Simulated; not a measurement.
**Convergence of a linear-scaling basis for Pnnm (COD entry) AlH3, size series (192 atoms)**

Wanted: errors and times of a linear-scaling basis for Pnnm (COD entry) AlH3, size series (192 atoms). A setting counts as converged where the r.m.s. difference of forces stays under 1 % of the r.m.s. force.

Main program and level: unnamed code; Kohn-Sham DFT, PBE, PAW (set soft_2), plane waves.

Most raw output is cut from this account.

## Step 1: The structure

The cell holds 192 atoms: 48 Al and 144 H. Its edges and angles: a = 10.761 Å, b = 14.711 Å, c = 11.550 Å, α = 90.0°, β = 90.0°, γ = 90.0°. It derives from AlH3 (Pnnm, COD entry), repeated 2×2×2. Pnnm (COD entry) AlH3 (cell 5.381, 7.356, 5.775, 90, 90, 90), 2 x 2 x 2 conventional cells; ideal positions.

Limits known from the start: Only the Γ point is sampled, in a cell whose shortest periodic width is 11 Å.

## Step 2: Plane-wave single point

The first run uses the default basis; a harder plane-wave run follows as the reference for the support functions.

The input, input.yaml:

```yaml
crystal:
  lattice:
    - [10.7612, 0.0, 0.0]
    - [0.0, 14.711, 0.0]
    - [0.0, 0.0, 11.5502]
  atoms:
    - { symbol: Al, position: [0.0, 0.0, 0.25] }
    - { symbol: Al, position: [0.25, 0.25, 0.0] }
    - { symbol: Al, position: [0.39371, 0.04243, 0.0] }
    - { symbol: Al, position: [0.10629, 0.45757, 0.0] }
    - { symbol: Al, position: [0.35629, 0.29243, 0.25] }
    - { symbol: Al, position: [0.14371, 0.20757, 0.25] }
    - { symbol: H, position: [0.0, 0.25, 0.25] }
    - { symbol: H, position: [0.25, 0.0, 0.0] }
    - { symbol: H, position: [0.3811, 0.03885, 0.1544] }
    - { symbol: H, position: [0.1189, 0.46115, 0.1544] }
    - { symbol: H, position: [0.3689, 0.28885, 0.0956] }
    - { symbol: H, position: [0.1311, 0.21115, 0.0956] }
    - { symbol: H, position: [0.1189, 0.46115, 0.3456] }
    - { symbol: H, position: [0.3811, 0.03885, 0.3456] }
    - { symbol: H, position: [0.1311, 0.21115, 0.4044] }
    - { symbol: H, position: [0.3689, 0.28885, 0.4044] }
    - { symbol: H, position: [0.0468, 0.0651, 0.0] }
    - { symbol: H, position: [0.4532, 0.4349, 0.0] }
    - { symbol: H, position: [0.2032, 0.3151, 0.25] }
    - { symbol: H, position: [0.2968, 0.1849, 0.25] }
    - { symbol: H, position: [0.3125, 0.13875, 0.0] }
    - { symbol: H, position: [0.1875, 0.36125, 0.0] }
    - { symbol: H, position: [0.4375, 0.38875, 0.25] }
    - { symbol: H, position: [0.0625, 0.11125, 0.25] }
    - { symbol: Al, position: [0.0, 0.0, 0.75] }
    - { symbol: Al, position: [0.25, 0.25, 0.5] }
    - { symbol: Al, position: [0.39371, 0.04243, 0.5] }
    - { symbol: Al, position: [0.10629, 0.45757, 0.5] }
    - { symbol: Al, position: [0.35629, 0.29243, 0.75] }
    - { symbol: Al, position: [0.14371, 0.20757, 0.75] }
    - { symbol: H, position: [0.0, 0.25, 0.75] }
    - { symbol: H, position: [0.25, 0.0, 0.5] }
    [... 154 atom lines left out ...]
    - { symbol: H, position: [0.7032, 0.8151, 0.75] }
    - { symbol: H, position: [0.7968, 0.6849, 0.75] }
    - { symbol: H, position: [0.8125, 0.63875, 0.5] }
    - { symbol: H, position: [0.6875, 0.86125, 0.5] }
    - { symbol: H, position: [0.9375, 0.88875, 0.75] }
    - { symbol: H, position: [0.5625, 0.61125, 0.75] }
kpoints:
  mp_grid: { grid: [1, 1, 1] }
hamiltonian:
  xc: pbe
scf:
  occupations: { method: fixed }
output:
  forces: true
  stress: true
  populations: true
  dos:
    method: { smearing: { sigma: 0.15 } }
    de: 0.1
    projected: { site_lists: { Al: [Al], H: [H] } }
  eigenvalues: true
  write_density: true
  write_potential: true
  volumetric_format: npy
```

Command:

```
dft run input.yaml --threads 4 --pin off --max-ram 8192MiB --backend cpu --events-out ev --progress --plain --runs-dir out
```

The job ended after 18 s (4 threads of Arm Neoverse V2, shared host; peak memory 1.9 GiB).

Numbers from this run:

| Property | Result |
| --- | --- |
| free energy | -28077.6874 eV |
| free energy per atom | -146.2380 eV/atom |
| SCF cycles | 7 |
| pressure | 0.2511 GPa |
| r.m.s. force component | 0.3668 eV/Å |
| longest force | 0.7636 eV/Å |
| Fermi energy | 0.7734 eV |
| gap (highest filled to lowest empty level) | 3.085 eV |
| spilling of the projection | 0.01208 |

The r.m.s. force component of 0.37 eV/Å sets the scale for the differences below.

## Step 3: Plane waves at 750 eV (750 eV)

A harder cutoff gives the support functions a reference with less basis error.

input.yaml, the sections that differ from step 2:

```yaml
output:
  forces: true
  eigenvalues: true
basis:
  ecutwfc: "750 eV"
# crystal, kpoints, hamiltonian, scf: as in step 2
```

It took 17 s on 4 threads; peak memory 4 GiB.

Forces differ from the reference by 0.40 meV/Å r.m.s., 0.11 % of their size, well within a tolerance of 1 %; the energy by -1.6 meV/atom.

## Step 4: Support functions medium

With localised support functions most steps grow linearly with size, though the diagonalisation grows faster unless the density matrix is cut; this run measures error and cost at this size. Besides, the program derives a nominal cutoff of 420 eV for this run, against the reference's 750.

This step: Kohn-Sham DFT, PBE, PAW (set soft_2), localised support functions (medium).

input.yaml, the sections that differ from step 3:

```yaml
scf:
  occupations: { method: fixed }
  eigensolver: { kind: { support_functions: { accuracy: medium } } }
  max_iter: 150
# crystal, kpoints, hamiltonian, output: as in step 3
# basis: removed
```

Wall time 45 s (4 threads); peak memory 2.6 GiB.

The program notes that the band table was not solved further than the SCF left it and it switched symmetry off.

Keys that differ from the reference: basis.ecutwfc removed, support_functions.accuracy = "medium" and scf.max_iter = 150.

Forces differ from the reference by 0.30 meV/Å r.m.s., 0.081 % of their size, well within a tolerance of 1 %; the energy by -0.26 meV/atom. It took 2.7 times the reference's time (shared host, so rough). The two runs also began from different starting densities, which bears on cycles and time.

## Step 5: Support functions low

The cell is solved in localised support functions. Besides, the program derives a nominal cutoff of 420 eV for this run, against the reference's 750.

This step: Kohn-Sham DFT, PBE, PAW (set soft_2), localised support functions (low).

input.yaml, the sections that differ from step 4:

```yaml
scf:
  occupations: { method: fixed }
  eigensolver: { kind: { support_functions: { accuracy: low } } }
  max_iter: 150
# crystal, kpoints, hamiltonian, output: as in step 4
```

Wall time 41 s (4 threads); peak memory 2.6 GiB; 2.6 min of CPU time.

Keys that differ from the reference: basis.ecutwfc removed, support_functions.accuracy = "low" and scf.max_iter = 150.

Forces differ from the reference by 0.41 meV/Å r.m.s., 0.11 % of their size, well within a tolerance of 1 %; the energy by -0.26 meV/atom. It took 2.4 times the reference's time (shared host, so rough). The two runs also began from different starting densities, which bears on cycles and time.

## Step 6: Support functions high

This step: Kohn-Sham DFT, PBE, PAW (set soft_2), localised support functions (high).

input.yaml, the sections that differ from step 5:

```yaml
scf:
  occupations: { method: fixed }
  eigensolver: { kind: { support_functions: { accuracy: high } } }
  max_iter: 150
# crystal, kpoints, hamiltonian, output: as in step 5
```

It took 2.6 min on 4 threads; peak memory 4.9 GiB; 10 min of CPU time.

Keys that differ from the reference: basis.ecutwfc removed, support_functions.accuracy = "high" and scf.max_iter = 150.

Forces differ from the reference by 0.074 meV/Å r.m.s., 0.020 % of their size, well within a tolerance of 1 %; the energy by -0.26 meV/atom. It took 9.2 times the reference's time (shared host, so rough). The two runs also began from different starting densities, which bears on cycles and time.

## Step 7: Support functions medium, spacing 0.427 Å

The grid spacing sets how fine a wave the support functions can hold. Besides, the program derives a nominal cutoff of 420 eV for this run, against the reference's 750.

This step: Kohn-Sham DFT, PBE, PAW (set soft_2), localised support functions (medium).

input.yaml, the sections that differ from step 6:

```yaml
scf:
  occupations: { method: fixed }
  eigensolver: { kind: { support_functions: { accuracy: medium, spacing: 0.427 } } }
  max_iter: 150
# crystal, kpoints, hamiltonian, output: as in step 6
```

Run time: 28 s. Hardware: 4 threads; peak memory 1.9 GiB.

The program notes that the grid leaves an egg-box force.

Forces differ from the reference by 38 meV/Å r.m.s., 10 % of their size, far over a tolerance of 1 %; the energy by +79 meV/atom and the gap by -0.037 eV. It took 1.7 times the reference's time (shared host, so rough). The two runs also began from different starting densities, which bears on cycles and time. The setting is coarser than the default on purpose.

## Step 8: Support functions medium, spacing 0.356 Å

input.yaml, the sections that differ from step 7:

```yaml
scf:
  occupations: { method: fixed }
  eigensolver: { kind: { support_functions: { accuracy: medium, spacing: 0.356 } } }
  max_iter: 150
# crystal, kpoints, hamiltonian, output: as in step 7
```

Run time: 29 s. Hardware: 4 threads; peak memory 2 GiB; 1.8 min of CPU time.

Forces differ from the reference by 4.1 meV/Å r.m.s., 1.1 % of their size, over a tolerance of 1 %; the energy by +10.0 meV/atom and the gap by -0.0076 eV. It took 1.8 times the reference's time (shared host, so rough). The two runs also began from different starting densities, which bears on cycles and time. The setting is coarser than the default on purpose.

## Step 9: Support functions medium, spacing 0.308 Å

input.yaml, the sections that differ from step 8:

```yaml
scf:
  occupations: { method: fixed }
  eigensolver: { kind: { support_functions: { accuracy: medium, spacing: 0.308 } } }
  max_iter: 150
# crystal, kpoints, hamiltonian, output: as in step 8
```

Elapsed: 33 s, on 4 threads; peak memory 2 GiB; 2.1 min of CPU time.

Forces differ from the reference by 4.2 meV/Å r.m.s., 1.1 % of their size, over a tolerance of 1 %; the energy by +6.1 meV/atom. It took 2.0 times the reference's time (shared host, so rough). The two runs also began from different starting densities, which bears on cycles and time. The setting is coarser than the default on purpose.

## Step 10: Support functions medium, spacing 0.273 Å

input.yaml, the sections that differ from step 9:

```yaml
scf:
  occupations: { method: fixed }
  eigensolver: { kind: { support_functions: { accuracy: medium, spacing: 0.273 } } }
  max_iter: 150
# crystal, kpoints, hamiltonian, output: as in step 9
```

The job ended after 32 s (4 threads; peak memory 2 GiB).

Keys that differ from the reference: basis.ecutwfc removed, support_functions.accuracy = "medium", support_functions.spacing = 0.273 and scf.max_iter = 150.

Forces differ from the reference by 0.82 meV/Å r.m.s., 0.22 % of their size, well within a tolerance of 1 %; the energy by +0.43 meV/atom. It took 1.9 times the reference's time (shared host, so rough). The two runs also began from different starting densities, which bears on cycles and time.

## Step 11: Support functions medium, spacing 0.214 Å

input.yaml, the sections that differ from step 10:

```yaml
scf:
  occupations: { method: fixed }
  eigensolver: { kind: { support_functions: { accuracy: medium, spacing: 0.214 } } }
  max_iter: 150
# crystal, kpoints, hamiltonian, output: as in step 10
```

Run time: 47 s. Hardware: 4 threads; peak memory 2.7 GiB.

Keys that differ from the reference: basis.ecutwfc removed, support_functions.accuracy = "medium", support_functions.spacing = 0.214 and scf.max_iter = 150.

Forces differ from the reference by 0.31 meV/Å r.m.s., 0.084 % of their size, well within a tolerance of 1 %; the energy by -0.26 meV/atom. It took 2.8 times the reference's time (shared host, so rough). The two runs also began from different starting densities, which bears on cycles and time.

## Step 12: Support functions medium, spacing 0.19 Å

input.yaml, the sections that differ from step 11:

```yaml
scf:
  occupations: { method: fixed }
  eigensolver: { kind: { support_functions: { accuracy: medium, spacing: 0.19 } } }
  max_iter: 150
# crystal, kpoints, hamiltonian, output: as in step 11
```

Elapsed: 69 s, on 4 threads; peak memory 3.9 GiB; 4.5 min of CPU time.

Keys that differ from the reference: basis.ecutwfc removed, support_functions.accuracy = "medium", support_functions.spacing = 0.19 and scf.max_iter = 150.

Forces differ from the reference by 0.33 meV/Å r.m.s., 0.090 % of their size, well within a tolerance of 1 %; the energy by -0.27 meV/atom. It took 4.1 times the reference's time (shared host, so rough). The two runs also began from different starting densities, which bears on cycles and time.

## Step 13: Another try, on a changed input

The input is spoilt on purpose; the run shows how that looks.

This step: Kohn-Sham DFT, PBE, PAW (set soft_2), plane waves.

input.yaml, the sections that differ from step 12:

```yaml
scf:
  occupations: { method: fermi_dirac, width: 0.3 }
  n_extra_bands: 0
  max_iter: 80
output:
  forces: true
# crystal, kpoints, hamiltonian: as in step 12
```

It took 0.04 s on 4 threads; peak memory 0.064 GiB.

The program refused the input before any cycle.

The program's message: “Error: inconsistent input (scf.n_extra_bands, scf.occupations.method): n_bands = 144 leaves no empty band above the 144 bands per channel that the deck's 288 electrons occupy, and the occupations sear …”

The fault in the input: too few bands (scf.n_extra_bands = 0, scf.occupations.method = "fermi_dirac" and scf.occupations.width = 0.3). The fix is to take out scf.n_extra_bands.

## Step 14: Cost against change

Each row is set against the plane-wave reference (Kohn-Sham DFT, PBE, PAW (set soft_2), plane waves; r.m.s. force component 0.367 eV/Å). Energies are set beside the reference only for runs with its functional, potentials and electron count. Times are for 4 threads of Arm Neoverse V2, shared host. The reference's time includes the DOS, the stress and grids, which some other runs skip.

```tsv
run	Δ force, r.m.s. (meV/Å)	share of r.m.s. force (%)	Δ energy (meV/atom)	Δ gap (eV)	cycles	time	host memory (GiB)
reference	-	-	-	-	7	18 s	1.9
plane waves at 750 eV (750 eV)	0.399	0.109	-1.58	0	7	17 s	4.0
```

## Step 15: The ladder side by side

Differences are against the run with plane waves at 750 eV (Kohn-Sham DFT, PBE, PAW (set soft_2), plane waves), whose r.m.s. force component is 0.367 eV/Å. Energies are set beside the reference only for runs with its functional, potentials and electron count. Times are for 4 threads of Arm Neoverse V2, shared host.

```tsv
run	Δ force, r.m.s. (meV/Å)	share of r.m.s. force (%)	Δ energy (meV/atom)	Δ gap (eV)	cycles	time	host memory (GiB)
reference	-	-	-	-	7	17 s	4.0
support functions medium	0.298	0.0813	-0.258	-1.0e-4	9	45 s	2.6
support functions low	0.415	0.113	-0.258	-2.0e-4	8	41 s	2.6
support functions high	0.074	0.0203	-0.263	0	13	2.6 min	4.9
support functions medium, spacing 0.427 Å	37.6	10.3	78.9	-0.0373	9	28 s	1.9
support functions medium, spacing 0.356 Å	4.10	1.12	9.98	-0.0076	9	29 s	2.0
support functions medium, spacing 0.308 Å	4.20	1.15	6.06	-0.0047	9	33 s	2.0
support functions medium, spacing 0.273 Å	0.82	0.224	0.426	-8.0e-4	9	32 s	2.0
support functions medium, spacing 0.214 Å	0.309	0.0844	-0.259	-1.0e-4	9	47 s	2.7
support functions medium, spacing 0.19 Å	0.331	0.0903	-0.268	-1.0e-4	9	69 s	3.9
```

[end of part 1 of 2]

[Logs are printed without paths, hosts, clocks, repeated set-up lines and the standing remarks that a program may print on its own settings, such as how far it seeks lower states.]

[Hosts, paths, dates, database ids (printed as entryN), source tags and the programs' standing remarks are cut or masked in the printed files.]
